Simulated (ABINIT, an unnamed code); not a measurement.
# CsCdF3 (Pm-3m): changed settings of a GW run in ABINIT

What do changed inputs do to GW on CsCdF3 (Pm-3m)?

Program: ABINIT 10.8.3. Level of theory: LDA and many-body steps on it, plane waves. Results are calculated unless marked as measured.

Most raw output is cut from this account.

### 1. Set-up

It takes space group Pm-3m (No. 221, cubic). Conventional cell: a = 4.487 Å, b = 4.487 Å, c = 4.487 Å, α = 90.00°, β = 90.00°, γ = 90.00°. Nearest to Cs lie 12 F at 3.17 Å. Nearest to Cd lie 6 F at 2.24 Å. Nearest to F lie 2 Cd at 2.24 Å and 4 Cs at 3.17 Å. Farther neighbours and most contacts between anions are not listed.

As a file:

```cif
data_structure
_symmetry_space_group_name_H-M 'P 1'
_symmetry_Int_Tables_number 1
_cell_length_a 4.4868
_cell_length_b 4.4868
_cell_length_c 4.4868
_cell_angle_alpha 90.000
_cell_angle_beta 90.000
_cell_angle_gamma 90.000
_cell_volume 90.33
loop_
_atom_site_label
_atom_site_type_symbol
_atom_site_fract_x
_atom_site_fract_y
_atom_site_fract_z
_atom_site_occupancy
Cs1 Cs 0.00000 0.00000 0.00000 1
Cd2 Cd 0.50000 0.50000 0.50000 1
F3 F 0.00000 0.50000 0.50000 1
F4 F 0.50000 0.00000 0.50000 1
F5 F 0.50000 0.50000 0.00000 1
```

The cell and positions are those that the Materials Project relaxed with its own functionals (PBE, PBE+U or r2SCAN), kept fixed. Spin-orbit coupling is left out unless a step names it.

### 2. Screening, 2×2×2 mesh, 84 bands, screening to 114.3 eV

This step: ABINIT 10.8.3; RPA screening on LDA, plane waves, norm-conserving pseudopotentials.

The RPA dielectric matrix is built and inverted for each q.

run.abi

```
acell 3*1.0 Angstrom
rprim 
  4.486810680000 0.000000000000 0.000000000000
  0.000000000000 4.486810680000 0.000000000000
  0.000000000000 0.000000000000 4.486810680000
ntypat 3
znucl 55 48 9
natom 5
typat 1 2 3 3 3
xred 
  0.000000000000 0.000000000000 0.000000000000
  0.500000000000 0.500000000000 0.500000000000
  0.000000000000 0.500000000000 0.500000000000
  0.500000000000 0.000000000000 0.500000000000
  0.500000000000 0.500000000000 0.000000000000
pp_dirpath "pseudos"
pseudos "Cs.upf, Cd.upf, F.upf"
ecut 47
ngkpt 2 2 2
nshiftk 1
shiftk 0 0 0
kptopt 1
chksymbreak 0
istwfk *1
occopt 1
irdwfk 1
optdriver 3
nband 84
ecuteps 4.2
inclvkb 2
awtr 1
symchi 1
indata_prefix "in"
outdata_prefix "out"
tmpdata_prefix "tmp"
```

The run is started by

```
> OMP_NUM_THREADS=1 mpirun -n 4 abinit run.abi > log
```

Elapsed: 18 s, on 4 MPI ranks of Arm Neoverse V2, shared host; peak memory 1.3 GiB.

Numbers from this step:

```yaml
eps_infinity_with_local_fields_on_this_mesh_along_the_program_s_q_direction: 2.704
the_same_without_local_fields: 2.925
plasma_frequency: 27.63 eV
plane_waves_in_the_screening_matrix: 251
```

Local fields lower ε∞ by 8 %. On a Γ-centred mesh this coarse the value itself is usually too large, while a short band sum pulls it down.

### 3. Base

The self-energy is evaluated for the states that the input lists, and the levels follow from it, in one-shot runs by the linearised quasiparticle equation.

This step: G0W0 on LDA, plane waves, norm-conserving pseudopotentials.

Changes to run.abi since step 2:

```diff
@@ -26,8 +26,17 @@
 irdwfk 1
-optdriver 3
+optdriver 4
 nband 84
+gwcalctyp 0
+ecutsigx 47
+symsigma 1
+nkptgw 2
+kptgw 
+  0.5000000000 0.5000000000 0.5000000000
+  0.0000000000 0.0000000000 0.0000000000
+bdgw 
+  24 28
+  23 28
 ecuteps 4.2
-inclvkb 2
-awtr 1
-symchi 1
+irdscr 1
+ppmodel 1
 indata_prefix "in"
```

Run time: 6.6 s. Hardware: 4 MPI ranks; peak memory 1 GiB.

This step gave:

```
G0W0 gap on the points computed              : 6.335 eV
starting gap on the mesh                     : 3.083 eV
k of the valence top                         : 0.5, 0.5, 0.5
k of the conduction bottom                   : 0, 0, 0
Z at the valence top                         : 0.801
Z at the conduction bottom                   : 0.865
least direct G0W0 gap on the computed points : 7.631 eV
```

The gap on the mesh goes from 3.08 eV to 6.33 eV, a correction of +3.25 eV.

### 4. Fewer bands in the self-energy

Changes to run.abi since step 3:

```diff
@@ -27,3 +27,3 @@
 optdriver 4
-nband 84
+nband 35
 gwcalctyp 0
```

Wall time 5.1 s (4 MPI ranks); peak memory 0.85 GiB; 20 s of CPU time.

Numbers from this step:

```yaml
g0w0_gap_on_the_points_computed: 6.669 eV
starting_gap_on_the_mesh: 3.083 eV
k_of_the_valence_top: 0.5, 0.5, 0.5
k_of_the_conduction_bottom: 0, 0, 0
z_at_the_valence_top: 0.806
z_at_the_conduction_bottom: 0.877
least_direct_g0w0_gap_on_the_computed_points: 7.916 eV
```

### 5. A keyword of another program

Changes to run.abi since step 4:

```diff
@@ -27,3 +27,3 @@
 optdriver 4
-nband 35
+nband 84
 gwcalctyp 0
@@ -41,2 +41,3 @@
 ppmodel 1
+ecut_chi 100
 indata_prefix "in"
```

Run time: 0.71 s. Hardware: 4 MPI ranks; peak memory 0.05 GiB.

The run stopped with an error after 0.71 s.

The program's words: Found token: `ECUT_CHI` in the input file. This name is not one of the registered input variable names (see Action: check your input file. Perhaps you mistyped the input variable, or specified "img", although this was not permitted for this input variable.

The fault put into this input: a keyword of another program.

### 6. The runs together

Times are wall times on 4 MPI ranks of Arm Neoverse V2, shared host, good to a factor of about two. A run's time includes the screening step that it read.

```
                           run   mesh  bands  screening cutoff (eV)  DFT gap (eV)  gap on the mesh (eV)  direct (eV)  ε∞ used  time
                          base  2×2×2     84                  114.3         3.083                 6.335        7.631     2.70  24 s
fewer bands in the self-energy  2×2×2     35                  114.3         3.083                 6.669        7.916     2.70  23 s
```

### 7. Summary of results

```
base                           : 6.335 eV
fewer bands in the self-energy : 6.669 eV
known limits                   : not at the basis limit; d shell near the gap, gap tends to lie low; no spin-orbit coupling; coarse k mesh
```

What this shows: Fewer bands in the self-energy: +0.334 eV against base (keys changed: nband). Bands and cutoff are finite, so the gap is not at the basis limit. The miss can reach some tenths of an eV and take either sign; the mesh is an error of its own. In the G0W0 runs levels were corrected at 2 k points alone, so a gap called «on the mesh» is the least over those, and an edge elsewhere would be missed. The 2×2×2 mesh is coarse for this cell, which bears on the long-range parts of exchange and screening. This is the ideal cubic cell; many perovskites, halides above all, are cubic only on average, and local tilts or off-centring can widen the gap. A d shell, filled or nearly so, lies near the gap. One-shot GW converges very slowly in bands there, not always from below, and on a semilocal start the gap tends to come out low; starts rich in exact exchange can overshoot instead. The many-body steps are scalar-relativistic: spin-orbit coupling is not in them.

[Paths, hosts, dates, memory and timing lines, banners, echoed tables and standing remarks are left out of the program output.]

[Logs are printed without paths, hosts, clocks, repeated set-up lines and the standing remarks that a program may print on its own settings, such as how far it seeks lower states.]

[Runs of the session that timed out or met a known fault of the program may be left out.]

[Hosts, paths, dates, database ids (printed as entryN), source tags and the programs' standing remarks are cut or masked in the printed files.]

[G0W0 gaps are taken among the corrected bands and points alone; a level outside them can change the order at an edge.]

[Where the unnamed code stands beside ABINIT at settings called matched, ABINIT's density can come from a denser mesh and the files from another edition; pairs whose starting gaps differed by over 0.03 eV were left out, so agreement reads better than it is.]
